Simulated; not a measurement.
**V_Rb in Rb2Ni3S4 (Fmmm): charge-transition levels and formation energies**

Wanted: the transition levels of a vacancy in Rb2Ni3S4 (Fmmm), from a cell of 36 host atoms with 1 Rb taken out.

Program: an electronic-structure code. Level of theory: place-levels on PBEsol runs: charge-transition levels and formation energies with image-charge correction and potential alignment at the atomic sites. Results are calculated unless marked as measured.

## (1) The starting structure

The cell holds 35 atoms: 7 Rb, 12 Ni and 16 S. Cell: a = 11.438 Å, b = 11.438 Å, c = 7.399 Å, α = 101.5°, β = 101.5°, γ = 118.9°. It derives from Rb2Ni3S4 (space group Fmmm). Nearest the centre at fractional (0.330, 0.330, 0.318): S7 at 3.36 Å, S5 at 3.36 Å, S16 at 3.42 Å, S25 at 3.42 Å, S23 at 3.42 Å, S14 at 3.42 Å, Ni3 at 3.59 Å, Ni12 at 3.59 Å.

Structure file:

```xyz
35
Lattice="5.8096 9.8528 0.0000 5.8096 -9.8528 0.0000 -2.9048 0.0000 -6.8047" Properties=species:S:1:pos:R:3 pbc="T T T"
Rb    0.0000    0.0000   -4.6401
Ni    0.0000    0.0000    0.0000
Ni    1.4524    2.4632    0.0000
Ni    1.4524   -2.4632    0.0000
S     2.9048   -3.2741   -1.4204
S     0.0000   -3.2741   -5.3843
S     2.9048    3.2741   -1.4204
S     0.0000    3.2741   -5.3843
Rb    2.9048   -4.9264   -4.6401
Rb    5.8096   -4.9264   -2.1646
Ni    2.9048   -4.9264    0.0000
Ni    4.3572   -2.4632    0.0000
Ni    4.3572   -7.3896    0.0000
S     5.8096   -8.2005   -1.4204
S     2.9048   -8.2005   -5.3843
S     5.8096   -1.6523   -1.4204
S     2.9048   -1.6523   -5.3843
Rb    2.9048    4.9264   -4.6401
Rb    5.8096    4.9264   -2.1646
Ni    2.9048    4.9264    0.0000
Ni    4.3572    7.3896    0.0000
Ni    4.3572    2.4632    0.0000
S     5.8096    1.6523   -1.4204
S     2.9048    1.6523   -5.3843
S     5.8096    8.2005   -1.4204
S     2.9048    8.2005   -5.3843
Rb    5.8096    0.0000   -4.6401
Rb    8.7144    0.0000   -2.1646
Ni    5.8096    0.0000    0.0000
Ni    7.2620    2.4632    0.0000
Ni    7.2620   -2.4632    0.0000
S     8.7144   -3.2741   -1.4204
S     5.8096   -3.2741   -5.3843
S     8.7144    3.2741   -1.4204
S     5.8096    3.2741   -5.3843
```

Screening for the image-charge correction: ε∞ = (8.51, 8.48, 4.74), ε0 = (11.03, 10.99, 8.53), computed on the host (DFPT, PBEsol).

The cell's shortest repeat is 7.4 Å.

## (2) The runs of each charge state

A transition level is the Fermi level at which two charge states cost the same, so each charge needs its own total energy, at its own relaxed structure.

Random displacements of about 0.05 Å break the site symmetry at the start, so that the relaxation can reach a distorted minimum if there is one. Forces are taken at the zone centre alone. The cell holds 1 electron more than the neutral one, with a uniform background that keeps it neutral on the whole.

One of the inputs; charge, spin and start change from state to state.

File qm1.relax/input.yaml:

```yaml
crystal:
  lattice:
    - [2.90478861, 4.92638662, 0.0]
    - [2.90478861, -4.92638662, 0.0]
    - [-2.90478861, 0.0, -6.80468821]
  atoms:
    - { symbol: Rb, position: [0.34094938, 0.34094938, 0.68189876] }
    - { symbol: Rb, position: [0.65905062, 0.65905062, 0.31810124] }
    - { symbol: Ni, position: [0.0, 0.0, 0.0] }
    - { symbol: Ni, position: [0.5, 0.0, 0.0] }
    - { symbol: Ni, position: [0.0, 0.5, 0.0] }
    - { symbol: S, position: [0.27206653, 0.93666548, 0.20873202] }
    - { symbol: S, position: [0.06333452, 0.72793347, 0.79126798] }
    - { symbol: S, position: [0.93666548, 0.27206653, 0.20873202] }
    - { symbol: S, position: [0.72793347, 0.06333452, 0.79126798] }
  supercell: [2, 2, 1]
  defects: [{ vacancy: 1 }]
total_charge: -1
basis:
  ecutwfc: 420
  xc_grid: 2
hamiltonian:
  xc: pbesol
kpoints:
  mp_grid: { grid: [1, 1, 1] }
scf:
  occupations: { method: fixed }
  max_iter: 100
output:
  forces: true
  charged_corrections: { epsilon: [8.51, 8.48, 4.74], static_epsilon: [11.03, 10.99, 8.53] }
relax:
  f_tol: 0.01
  max_steps: 80
  random_displacement: { amplitude: 0.05, seed: 1150 }
checkpoint:
  write: "../qm1.relax.run"
  compress: false
  write_wavefunctions: true
  write_every: 100000
```

Command:

```
$ dft run input.yaml --threads 4 --pin off --max-ram 6594MiB --backend cpu --events-out ev --progress --plain --runs-dir out
```

The run of this state that the levels use, under PBEsol:

File qm1.point/input.yaml:

```yaml
crystal:
  checkpoint: "../qm1.relax.run"
  host: checkpoint
total_charge: -1
basis:
  ecutwfc: 420
  xc_grid: 2
hamiltonian:
  xc: pbesol
kpoints:
  mp_grid: { grid: [1, 1, 1] }
scf:
  occupations: { method: fermi_dirac, width: 0.01 }
  max_iter: 100
output:
  forces: true
  eigenvalues: true
  charged_corrections:
    epsilon: [8.51, 8.48, 4.74]
    static_epsilon: [11.03, 10.99, 8.53]
    defect_position: [0.331068, 0.331068, 0.32427]
  eigenstates: { localisation: true }
  populations: true
  band_densities: [{ bands: [v1, v1] }, { bands: [c1, c1] }]
  write_density: true
  write_potential: true
  volumetric_format: npy
checkpoint:
  read: "../qm1.relax.run"
  write: "../qm1.point.run"
  compress: false
  write_wavefunctions: false
  write_every: 100000
```

Relaxations under PBEsol at the zone centre alone; times on 4 threads of Arm Neoverse V2, shared host:

```
charge  moment (μB)  occupations        outcome  steps  largest displacement against the far atoms (Å)     time
    −1            0        fixed      converged      5                                            0.30     29 s
     0            1        fixed  not converged      -                                               -     60 s
     0            1  fermi-dirac      converged      9                                            0.32  2.4 min
    +1            0        fixed  not converged      -                                               -     23 s
    +1            0  fermi-dirac      converged     11                                            0.36     70 s
    +1            2        fixed  not converged      2                                               -  1.7 min
    +1            2  fermi-dirac      converged     11                                            0.36  3.2 min
```

Single points under PBEsol at the zone centre alone; times on 4 threads of Arm Neoverse V2, shared host:

```
charge  moment (μB)  occupations    outcome   time
    −1            0  fermi-dirac  converged  4.2 s
     0            1  fermi-dirac  converged   13 s
    +1            0  fermi-dirac  converged  3.9 s
    +1            2  fermi-dirac  converged   12 s
```

Distances (Å) from the ideal centre to the nearest atoms after relaxation with PBEsol:

```
charge  moment (μB)      1.      2.      3.      4.      5.      6.
    −1            0  S 3.34  S 3.34  S 3.43  S 3.43  S 3.44  S 3.44
     0            1  S 3.30  S 3.33  S 3.40  S 3.41  S 3.47  S 3.48
    +1            0  S 3.33  S 3.34  S 3.42  S 3.42  S 3.45  S 3.46
    +1            2  S 3.34  S 3.36  S 3.41  S 3.41  S 3.42  S 3.43
```

## (3) Levels against the band edges, PBEsol

A charged cell interacts with its images and the background, and its potential has another zero than the host's. place-levels removes the first by a point-charge model, screened by the static dielectric constant since the ions have relaxed around the charge, and the second by comparing potentials at atoms far from the defect.

The host is a run of the defect-free crystal in the same cutoffs, grids and k-points, so that basis and sampling errors cancel in part in the differences. The host is run in a cell of 9 atoms on a matching mesh. Its band edges are searched through the zone by a band path, so the gap is smaller than, or equal to, that on the mesh. Chemical potentials are energies per atom of Rb (bcc), run with the same functional and cutoff.

File levels.point.yaml:

```yaml
host:
  run: host.point.run
states: [qm1.point.run, q0_M1.point.run, qp1.point.run, qp1_M2.point.run]
geometry_from:
  qm1.point.run: qm1.relax.run
  q0_M1.point.run: q0_M1.relax_smeared.run
  qp1.point.run: qp1.relax_smeared.run
  qp1_M2.point.run: qp1_M2.relax_smeared.run
  host.point.run: host.relax.run
chemical_potentials:
  Rb:
    energy: -3216.989095
    dataset: "<sha256 of the dataset>"
```

Command:

```
$ dft place-levels levels.point.yaml -- --threads 4 --pin off --max-ram 6594MiB
```

Numbers of over 12 decimals in the logs are rounded to 6 here.

Output:

```text
[... repeated set-up lines and file paths are left out, and long positions are rounded to six places ...]
(+1/0) 0.030 eV beneath the valence edge (-0.203 eV without the band-filling correction), in the valence band
(0/-1) 0.050 eV above the valence edge, 0.644 eV under the conduction edge
formation energy of charge +1: +2.327 eV with the Fermi level at the valence edge
formation energy of charge 0: +2.297 eV with the Fermi level at the valence edge
formation energy of charge -1: +2.346 eV with the Fermi level at the valence edge
  edges by pbesol, gap 0.694 eV; the host is sampled to repeats of 7.40 Å
  the defect's cells are sampled to repeats of 7.40 Å, like sampling
  charge +1: -106369.1886 eV with its correction of -0.466 eV, at epsilon [11.03, 10.99, 8.53], aligned at sites: -0.6839 eV, mean over 21 atomic sites at or beyond 3.70 Å from the host's site at [0.3298, 0.3298, 0.3186] by the defect at [0.3311, 0.3311, [...]
  states[2] (qp1.point.run): levels filled in part (TS 0.003 eV): its energy is of no whole electron's
  charge 0: +0.000 eV for its dipole among its images, +0.000 omitted
  charge -1: -106354.2301 eV with its correction of +0.644 eV, at epsilon [11.03, 10.99, 8.53], aligned at sites: -0.4264 eV, mean over 21 atomic sites at or beyond 3.70 Å from the host's site at [0.3298, 0.3298, 0.3186] by the defect at [0.3311, 0.3311, [...]
  charge +1: states[3] (qp1_M2.point.run) stands 0.003 eV higher, with a moment of 2.00 μB against 0.00
  of states[2] (qp1.point.run): how wide its charge is, is not read beside other atoms or cores, and a band state would take no correction. [...]
  of states[1] (q0_M1.point.run): its only k-point is the zone centre, where a defect's energies can be off by tenths of an eV or more: see "From the zone centre to a mesh" in the quickstart; [...]
  of states[0] (qm1.point.run): how wide its charge is, is not read beside other atoms or cores, and a band state would take no correction. [...]
  of states[3] (qp1_M2.point.run): how wide its charge is, is not read beside other atoms or cores, and a band state would take no correction. [...]
```

Run time: 0.19 s. Hardware: 4 threads of Arm Neoverse V2, shared host.

Levels between the charges placed, in eV above the valence top:

```
        gap (eV)  (+1/0)  (0/−1)
PBEsol      0.69   -0.03    0.05
```

Corrections by state:

```
charge  moment (μB)  image terms and alignment (eV)  band filling (eV)                                 ε used  over the lowest of its charge, as the program ranks them, band filling apart (eV)
    +1          0.0                          -0.466             -0.173  principal values (8.53, 10.99, 11.03)                                                                              0.000
     0          1.0                           0.000                  -                                      -                                                                              0.000
    −1          0.0                           0.644                  -  principal values (8.53, 10.99, 11.03)                                                                              0.000
    +1          2.0                          -0.459                  -  principal values (8.53, 10.99, 11.03)                                                                              0.003
```

From the program's caveats on the states, each cut to its opening words:

- charge +1, −1, +1 (2 μB): how wide its charge is, is not read beside other atoms or cores, and a band state would take no correction
- charge +1, 0 (1 μB), −1, +1 (2 μB): its only k-point is the zone centre, where a defect's energies can be off by tenths of an eV or more
- charge +1: a band-filling correction moves a carrier to the host's band edge, which changes its energy by -0.173 eV
- charge +1: the far atoms show a dipole or second moment of the defect's charge, for which the correction takes or leaves out 0.082 eV: further moments aren't read, and [...]
- charge +1: its displacements don't fall off away from the defect: farther atoms stand 0.04 Å off the host's places
- charge 0 (1 μB): its displacements don't fall off away from the defect: farther atoms stand 0.062 Å off the host's places
- charge 0 (1 μB), +1 (2 μB): flagged: stability check not made
- charge −1: its displacements don't fall off away from the defect: farther atoms stand 0.027 Å off the host's places
- charge +1 (2 μB): its alignment with the host at atomic sites is doubtful: the mean over the far sites moves by +0.0836 eV from their farther parts to their nearer, more than [...]
- charge +1 (2 μB): its displacements don't fall off away from the defect: farther atoms stand 0.093 Å off the host's places

Chemical potentials of the elements' reference phases, run alike. Formation energy by charge state (elemental references; gap 0.69 eV):

```
charge  at valence top (eV)  at conduction bottom (eV)  correction included (eV)
    +1                 2.33                       3.02                     -0.64
     0                 2.30                       2.30                      0.00
    −1                 2.35                       1.65                      0.64
```

```
Fermi level (eV)  lowest formation energy (eV)
            0.00                          2.30
            0.06                          2.28
            0.13                          2.22
            0.19                          2.16
            0.25                          2.09
            0.32                          2.03
            0.38                          1.97
            0.44                          1.90
            0.50                          1.84
            0.57                          1.78
            0.63                          1.72
            0.69                          1.65
```

Transition levels lie at 0.05 eV (0/−1) above the valence top.

## (4) What a wrong or other choice does

The levels are placed again with one choice changed, to see how much they rest on it.

levels.try1.yaml is levels.point.yaml with these lines changed:

```diff
+epsilon: 9.3
+static_epsilon: 13.45
```

Command:

```
$ dft place-levels levels.try1.yaml -- --threads 4 --pin off --max-ram 6594MiB
```

Output:

```text
(+1/0) 0.000 eV above the valence edge (-0.162 eV without the band-filling correction), 0.694 eV under the conduction edge
(0/-1) 0.009 eV above the valence edge, 0.685 eV under the conduction edge
formation energy of charge +1: +2.297 eV with the Fermi level at the valence edge
formation energy of charge 0: +2.297 eV with the Fermi level at the valence edge
formation energy of charge -1: +2.306 eV with the Fermi level at the valence edge
  edges by pbesol, gap 0.694 eV; the host is sampled to repeats of 7.40 Å
[... the lines on each state left out ...]
```

The job ended after 0.2 s (4 threads of Arm Neoverse V2, shared host).

The change: single dielectric constants in place of the tensors, a third over their means.

Levels in eV above the valence top; the changed ones are not the defect's:

```
           gap (eV)  (+1/0)  (0/−1)
  changed      0.69    0.00    0.01
as set up      0.69   -0.03    0.05
```

The largest shift is 0.04 eV, band-filling terms included.

## (5) Results

```yaml
gap_of_the_host: 0.69 eV (PBEsol)
level_plus_1_over_0: 0.03 eV below the valence top (-0.20 eV above the valence top without the band-filling term)
level_0_minus_1: 0.05 eV above the valence top
lowest_of_the_charges_placed_just_above_the_valence_top_0p02_ev: 0
lowest_of_the_charges_placed_just_below_the_conduction_bottom_0p02_ev: −1
lowest_formation_energy_at_mid_gap_of_the_charges_run_elemental_references: 2.00 eV
```

What this shows: Of the charges placed (−1, 0 and +1), the lowest changes at 0.05 eV (0/−1) above the valence top, in a gap of 0.69 eV. (0/−1) lies nearer to a band edge than the share of the finite-size correction in it (0.64 eV), and that correction holds for a localised charge alone. (0/−1) lies 0.05 eV from a band edge, less than the doubt on such levels. Charges below −1 were not placed, so these runs say nothing of levels that involve them. States placed: +1 at 0 μB and 2 μB; 0 at 1 μB; −1 at 0 μB. Other spin states or structures, where not listed, weren't placed. The program finds carriers beyond a band edge of the host and adds a band-filling term at charge +1 (-0.17 eV); steps to such a charge show no bound level, and a defect level inside a band would be read the same way. The program doubts the alignment of potentials for at least one state, a sign that the cell is small. Limits: sampling at the zone centre alone can move energies of charged and open-shell states by tenths of an eV or more in cells of this size; the images are only 7.4 Å apart; PBEsol makes the gap too small and tends to spread out bound carriers.

[Logs are printed without paths, hosts, clocks, repeated set-up lines and the standing remarks that a program may print on its own settings, such as how far it seeks lower states.]

[Hosts, paths, dates, database ids (printed as entryN), source tags and the programs' standing remarks are cut or masked in the printed files.]

[Where a table of states has a column of steps, it counts the stored structures, which are thinned; the runs took as many ionic steps or more.]

[A defect's name tells the site on which it was built; relaxed atoms can leave that site.]

[For some hosts the program warned that the k-mesh of the response run may be too coarse for force constants and the static dielectric constant; such warnings are not shown here.]
